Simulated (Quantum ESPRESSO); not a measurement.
## CdS (Hawleyite): pressure against volume, fitted and tested on a withheld row

System: CdS (Hawleyite), 1 Cd and 1 S in the cell, space group F-43m. From the study “CdS (Hawleyite): the optical phonon under strain”.

Method: DFT LDA, scalar-relativistic, plane waves, GBRV ultrasoft pseudopotentials (Quantum ESPRESSO 7.5). Settings shared by all rows: cutoff 50 Ry, 8×8×8 k-mesh, fixed occupations, SCF threshold 1.00e-12 Ry.

Each row is one run; the cell is scaled evenly and the fractional positions agree within 0.0002.

The table, with one value held back (times on 4 MPI ranks of Intel Xeon Gold 6455B (Sapphire Rapids), shared host):

```csv
volume (Å³/atom),pressure (GPa),time
22.322,5.332,6.4 s
23.034,?,5.5 s
23.747,0.293,5.7 s
24.459,-1.661,5.4 s
25.172,-3.315,5.2 s
```

What pressure should the row at volume = 23.034 Å³/atom hold? Fit a suitable law to the other rows.

**Law.** The bulk modulus is B = −dP/d ln V, and it changes with volume, so the pressure is fitted as a parabola in u = ln(V/23.747). In symbols, P = c0 + c1 u + c2 u², with pressure in GPa.

**Fit.** Least squares on 4 rows gives c0 = 0.29854, c1 = -71.3496 and c2 = 161.175.

```
volume (Å³/atom)          u  computed      fit  computed − fit
          22.322  -0.061883     5.332   5.3311          0.0009
          23.747          0     0.293   0.2985         -0.0055
          24.459   0.029542    -1.661  -1.6686          0.0076
          25.172   0.058276    -3.315  -3.3121         -0.0029
```

At V = 23.747, where u = 0, the slope gives B = −dP/d ln V = 71.3 GPa. The fit crosses zero pressure at u = 0.00422, V = 23.85 Å³/atom.

**Prediction.** At volume = 23.034 Å³/atom, u = -0.030485, so the law predicts 2.6234 GPa. The computed value is 2.602 GPa, 0.0214 below the prediction (0.8 % of it). The row lies between fitted rows, so this is an interpolation.

[Host names and launcher messages were left out of these logs when they were recorded.]

[Logs are printed without paths, hosts, clocks, repeated set-up lines and the standing remarks that a program may print on its own settings, such as how far it seeks lower states.]

[Hosts, paths, dates, database ids (printed as entryN), source tags and the programs' standing remarks are cut or masked in the printed files.]
